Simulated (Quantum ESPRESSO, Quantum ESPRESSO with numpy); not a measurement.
# BP: band edges against volume, part 2 of 2

How do the gap and the masses of BP follow its volume? The cell was relaxed beforehand at this level; its volume lies 1.1 % under that of the starting entry.

Quantum ESPRESSO 7.5; DFT PBEsol, scalar-relativistic, plane waves, GBRV ultrasoft pseudopotentials.

So far, gap (eV): step 4 (band edges, V/V0 = 1) 1.11; step 8 (cell volume +2.0 %) 1.14; step 10 (cell volume -4.0 %) 1.06; step 12 (cell volume +4.0 %) 1.17; step 14 (cell volume -6.0 %) 1.03.

## (16) Band edges, V/V0 = 1.06

The input, bands.in:

```
 &control
  verbosity = 'high'
    calculation='bands',
    prefix='x',
    outdir='./tmp',
    pseudo_dir='./pseudo',
 /
 &system
  nbnd = 12
    ibrav=0,
    nat=2,
    ntyp=2,
    ecutwfc=40.0,
    ecutrho=240.0,
    occupations='smearing',
    smearing='gaussian',
    degauss=0.001,
 /
 &electrons
  diago_full_acc = .true.
  diago_thr_init = 1.0d-9
    conv_thr=1.0d-10,
    mixing_beta=0.7,
    electron_maxstep=100,
 /
ATOMIC_SPECIES
 B      10.8100  B.upf
 P      30.9738  P.upf
CELL_PARAMETERS angstrom
     0.000000000    2.304682204    2.304682204
     2.304682204    0.000000000    2.304682204
     2.304682204    2.304682204    0.000000000
ATOMIC_POSITIONS crystal
 B      0.000000000   0.000000000   0.000000000
 P      0.750000000   0.750000000   0.750000000
K_POINTS crystal
 106
   0.000000000  0.410400882  0.410400882 1
   0.000000000  0.425072944  0.425072944 1
   0.014672063  0.410400882  0.425072944 1
   0.014672063  0.425072944  0.410400882 1
   0.010374715  0.420775597  0.431150312 1
  -0.010374715  0.420775597  0.410400882 1
   0.010374715  0.431150312  0.420775597 1
  -0.010374715  0.410400882  0.420775597 1
      [... 98 more points cut here ...]
```

Run with:

```
> OMP_NUM_THREADS=1 mpirun -n 4 pw.x -nk 4 -in bands.in > bands.out
```

It took 4.9 s on 4 MPI ranks of Arm Neoverse V2, shared host; peak memory 0.17 GiB.

Principal masses from central differences at 0.008 and 0.03 1/Å; none where several bands meet, where no mass tensor could be fitted or where the gap at the point is too small for a parabola; 0.04 and 0.08 1/Å away from Γ, extrapolated to zero step, since the plane-wave count jumps with k. Band extrema:

| band | point | k1 | k2 | k3 | valleys in the zone | degeneracy | E - E_VBM (eV) | direct gap there (eV) | m1 (m_e) | m2 (m_e) | m3 (m_e) | DOS mass of one valley (m_e) | conductivity mass (m_e) | non-parabolicity (1/eV) |
| --- | --- | --- | --- | --- | --- | --- | --- | --- | --- | --- | --- | --- | --- | --- |
| conduction | Γ-X 0.82 | 0 | 0.4104 | 0.4104 | 6 | 1 | 1.193 | 4.988 | 0.224 | 0.224 | 1.21 | 0.393 | 0.307 | - |
| valence | Γ | 0 | 0 | 0 | 1 | 3 | 0 | 3.296 | - | - | - | - | - | - |

The gap is 1.193 eV, +78 meV against the first member of the series.

## (17) Cell, V/V0 = 0.91

The cell differs from the one that the last finished run ended in (a 3.259 → 3.098 Å, b 3.259 → 3.098 Å, c 3.259 → 3.098 Å).

The input, scf.in:

```
 &control
    calculation='scf',
    prefix='x',
    outdir='./tmp',
    pseudo_dir='./pseudo',
    tprnfor=.true.,
    tstress=.true.,
 /
 &system
    ibrav=0,
    nat=2,
    ntyp=2,
    ecutwfc=40.0,
    ecutrho=240.0,
    occupations='smearing',
    smearing='gaussian',
    degauss=0.001,
 /
 &electrons
    conv_thr=1.0d-10,
    mixing_beta=0.7,
    electron_maxstep=100,
 /
ATOMIC_SPECIES
 B      10.8100  B.upf
 P      30.9738  P.upf
CELL_PARAMETERS angstrom
     0.000000000    2.190397276    2.190397276
     2.190397276    0.000000000    2.190397276
     2.190397276    2.190397276    0.000000000
ATOMIC_POSITIONS crystal
 B      0.000000000   0.000000000   0.000000000
 P      0.750000000   0.750000000   0.750000000
K_POINTS automatic
 8 8 8 0 0 0
```

Run with:

```
> OMP_NUM_THREADS=1 mpirun -n 4 pw.x -nk 4 -in scf.in > scf.out
```

Wall time 1.6 s (4 MPI ranks); peak memory 0.17 GiB.

The pressure is 19.05 GPa.

The run ends at a pressure of 19.05 GPa.

## (18) Band edges, V/V0 = 0.91

The input, bands.in:

```
 &control
  verbosity = 'high'
    calculation='bands',
    prefix='x',
    outdir='./tmp',
    pseudo_dir='./pseudo',
 /
 &system
  nbnd = 12
    ibrav=0,
    nat=2,
    ntyp=2,
    ecutwfc=40.0,
    ecutrho=240.0,
    occupations='smearing',
    smearing='gaussian',
    degauss=0.001,
 /
 &electrons
  diago_full_acc = .true.
  diago_thr_init = 1.0d-9
    conv_thr=1.0d-10,
    mixing_beta=0.7,
    electron_maxstep=100,
 /
ATOMIC_SPECIES
 B      10.8100  B.upf
 P      30.9738  P.upf
CELL_PARAMETERS angstrom
     0.000000000    2.190397276    2.190397276
     2.190397276    0.000000000    2.190397276
     2.190397276    2.190397276    0.000000000
ATOMIC_POSITIONS crystal
 B      0.000000000   0.000000000   0.000000000
 P      0.750000000   0.750000000   0.750000000
K_POINTS crystal
 106
   0.000000000  0.431226346  0.431226346 1
   0.000000000  0.445170848  0.445170848 1
   0.013944502  0.431226346  0.445170848 1
   0.013944502  0.445170848  0.431226346 1
   0.009860252  0.441086598  0.450946850 1
  -0.009860252  0.441086598  0.431226346 1
   0.009860252  0.450946850  0.441086598 1
  -0.009860252  0.431226346  0.441086598 1
      [... 98 more points cut here ...]
```

Run with:

```
> OMP_NUM_THREADS=1 mpirun -n 4 pw.x -nk 4 -in bands.in > bands.out
```

It took 4.8 s on 4 MPI ranks; peak memory 0.17 GiB; 19 s of CPU time.

Principal masses from central differences at 0.008 and 0.03 1/Å; none where several bands meet, where no mass tensor could be fitted or where the gap at the point is too small for a parabola; 0.04 and 0.08 1/Å away from Γ, extrapolated to zero step, since the plane-wave count jumps with k. Band extrema:

| band | point | k1 | k2 | k3 | valleys in the zone | degeneracy | E - E_VBM (eV) | direct gap there (eV) | m1 (m_e) | m2 (m_e) | m3 (m_e) | DOS mass of one valley (m_e) | conductivity mass (m_e) | non-parabolicity (1/eV) |
| --- | --- | --- | --- | --- | --- | --- | --- | --- | --- | --- | --- | --- | --- | --- |
| conduction | Γ-X 0.86 | 0 | 0.4312 | 0.4312 | 6 | 1 | 0.9753 | 5.382 | 0.222 | 0.222 | 1.56 | 0.425 | 0.311 | - |
| valence | Γ | 0 | 0 | 0 | 1 | 3 | 0 | 3.544 | - | - | - | - | - | - |

The gap is 0.975 eV, -140 meV against the first member of the series.

## (19) Cell, V/V0 = 0.88

The cell differs from the one that the last finished run ended in (a 3.098 → 3.063 Å, b 3.098 → 3.063 Å, c 3.098 → 3.063 Å).

Changes to scf.in since step 17:

```diff
@@ -27,5 +27,5 @@
 CELL_PARAMETERS angstrom
-     0.000000000    2.190397276    2.190397276
-     2.190397276    0.000000000    2.190397276
-     2.190397276    2.190397276    0.000000000
+     0.000000000    2.166057514    2.166057514
+     2.166057514    0.000000000    2.166057514
+     2.166057514    2.166057514    0.000000000
 ATOMIC_POSITIONS crystal
```

Run with:

```
> OMP_NUM_THREADS=1 mpirun -n 4 pw.x -nk 4 -in scf.in > scf.out
```

Run time: 1.6 s. Hardware: 4 MPI ranks; peak memory 0.17 GiB; 6.2 s of CPU time.

The pressure is 27.47 GPa.

The run ends at a pressure of 27.47 GPa.

## (20) Band edges, V/V0 = 0.88

The input, bands.in:

```
 &control
  verbosity = 'high'
    calculation='bands',
    prefix='x',
    outdir='./tmp',
    pseudo_dir='./pseudo',
 /
 &system
  nbnd = 12
    ibrav=0,
    nat=2,
    ntyp=2,
    ecutwfc=40.0,
    ecutrho=240.0,
    occupations='smearing',
    smearing='gaussian',
    degauss=0.001,
 /
 &electrons
  diago_full_acc = .true.
  diago_thr_init = 1.0d-9
    conv_thr=1.0d-10,
    mixing_beta=0.7,
    electron_maxstep=100,
 /
ATOMIC_SPECIES
 B      10.8100  B.upf
 P      30.9738  P.upf
CELL_PARAMETERS angstrom
     0.000000000    2.166057514    2.166057514
     2.166057514    0.000000000    2.166057514
     2.166057514    2.166057514    0.000000000
ATOMIC_POSITIONS crystal
 B      0.000000000   0.000000000   0.000000000
 P      0.750000000   0.750000000   0.750000000
K_POINTS crystal
 106
   0.000000000  0.438938712  0.438938712 1
   0.000000000  0.452728262  0.452728262 1
   0.013789550  0.438938712  0.452728262 1
   0.013789550  0.452728262  0.438938712 1
   0.009750685  0.448689397  0.458440081 1
  -0.009750685  0.448689397  0.438938712 1
   0.009750685  0.458440081  0.448689397 1
  -0.009750685  0.438938712  0.448689397 1
      [... 98 more points cut here ...]
```

Run with:

```
> OMP_NUM_THREADS=1 mpirun -n 4 pw.x -nk 4 -in bands.in > bands.out
```

The job ended after 4.6 s (4 MPI ranks; peak memory 0.17 GiB).

Principal masses from central differences at 0.008 and 0.03 1/Å; none where several bands meet, where no mass tensor could be fitted or where the gap at the point is too small for a parabola; 0.04 and 0.08 1/Å away from Γ, extrapolated to zero step, since the plane-wave count jumps with k. Band extrema:

| band | point | k1 | k2 | k3 | valleys in the zone | degeneracy | E - E_VBM (eV) | direct gap there (eV) | m1 (m_e) | m2 (m_e) | m3 (m_e) | DOS mass of one valley (m_e) | conductivity mass (m_e) | non-parabolicity (1/eV) |
| --- | --- | --- | --- | --- | --- | --- | --- | --- | --- | --- | --- | --- | --- | --- |
| conduction | Γ-X 0.88 | 0 | 0.4389 | 0.4389 | 6 | 1 | 0.9204 | 5.472 | 0.223 | 0.223 | 1.84 | 0.451 | 0.315 | - |
| valence | Γ | 0 | 0 | 0 | 1 | 3 | 0 | 3.614 | - | - | - | - | - | - |

The gap is 0.920 eV, -194 meV against the first member of the series.

## (21) The series

This step: DFT PBEsol, scalar-relativistic, plane waves, GBRV ultrasoft pseudopotentials (Quantum ESPRESSO with numpy post-processing).

Volume imposed; symmetry fixes shape and sites; hole masses are thermal values and scatter by a few per cent. Series, by row:

| V/V0 | strain of the first free axis | strain of the second free axis | pressure (GPa) | volume (Å³/atom) | gap (eV) | VBM | CBM | electron conductivity mass (m_e) | hole conductivity mass (m_e) |
| --- | --- | --- | --- | --- | --- | --- | --- | --- | --- |
| 0.88 | - | - | 27.47 | 10.16 | 0.9204 | Γ | Γ-X 0.88 | 0.315 | 0.368 |
| 0.91 | - | - | 19.05 | 10.51 | 0.9753 | Γ | Γ-X 0.86 | 0.311 | 0.368 |
| 0.94 | - | - | 11.77 | 10.86 | 1.026 | Γ | Γ-X 0.85 | 0.308 | 0.366 |
| 0.96 | - | - | 7.46 | 11.09 | 1.057 | Γ | Γ-X 0.84 | 0.307 | 0.364 |
| 0.98 | - | - | 3.55 | 11.32 | 1.086 | Γ | Γ-X 0.84 | 0.306 | 0.364 |
| 1 | - | - | 0 | 11.55 | 1.115 | Γ | Γ-X 0.83 | 0.307 | 0.363 |
| 1.02 | - | - | -3.23 | 11.78 | 1.142 | Γ | Γ-X 0.83 | 0.307 | 0.361 |
| 1.04 | - | - | -6.17 | 12.01 | 1.168 | Γ | Γ-X 0.82 | 0.307 | 0.362 |
| 1.06 | - | - | -8.83 | 12.24 | 1.193 | Γ | Γ-X 0.82 | 0.307 | 0.36 |

## (22) What came out

| Property | Result |
| --- | --- |
| V/V0 = 0.88 | gap 0.920 eV, electron conductivity mass 0.315 mₑ, pressure 27.5 GPa |
| V/V0 = 0.91 | gap 0.975 eV, electron conductivity mass 0.311 mₑ, pressure 19.1 GPa |
| V/V0 = 0.94 | gap 1.026 eV, electron conductivity mass 0.308 mₑ, pressure 11.8 GPa |
| V/V0 = 0.96 | gap 1.057 eV, electron conductivity mass 0.307 mₑ, pressure 7.5 GPa |
| V/V0 = 0.98 | gap 1.086 eV, electron conductivity mass 0.306 mₑ, pressure 3.5 GPa |
| V/V0 = 1 | gap 1.115 eV, electron conductivity mass 0.307 mₑ, pressure 0.0 GPa |
| V/V0 = 1.02 | gap 1.142 eV, electron conductivity mass 0.307 mₑ, pressure -3.2 GPa |
| V/V0 = 1.04 | gap 1.168 eV, electron conductivity mass 0.307 mₑ, pressure -6.2 GPa |
| V/V0 = 1.06 | gap 1.193 eV, electron conductivity mass 0.307 mₑ, pressure -8.8 GPa |

A parabola through the 5 volumes nearest rest with the conduction minimum at Γ–X gives dE_g/dlnV = 1.39 eV at V/V0 = 1, and the pressures give a bulk modulus of 170 GPa there, so the gap moves by -8 meV/GPa. The structure type is kept, and no dislocations or phase changes relieve the strain. Masses in the series are curvatures where the edge is a single band and thermal averages where it is degenerate or crowded, so they are not all alike in kind. Semilocal functionals usually give gaps that are too small, and light masses that are too light along with them. Without spin–orbit coupling the valence top is threefold; the coupling would split off one band and change the heavy-hole masses.

[Launcher and loader lines and one remark on files are left out of these logs.]

[Logs are printed without paths, hosts, clocks, repeated set-up lines and the standing remarks that a program may print on its own settings, such as how far it seeks lower states.]

[Hosts, paths, dates, database ids (printed as entryN), source tags and the programs' standing remarks are cut or masked in the printed files.]
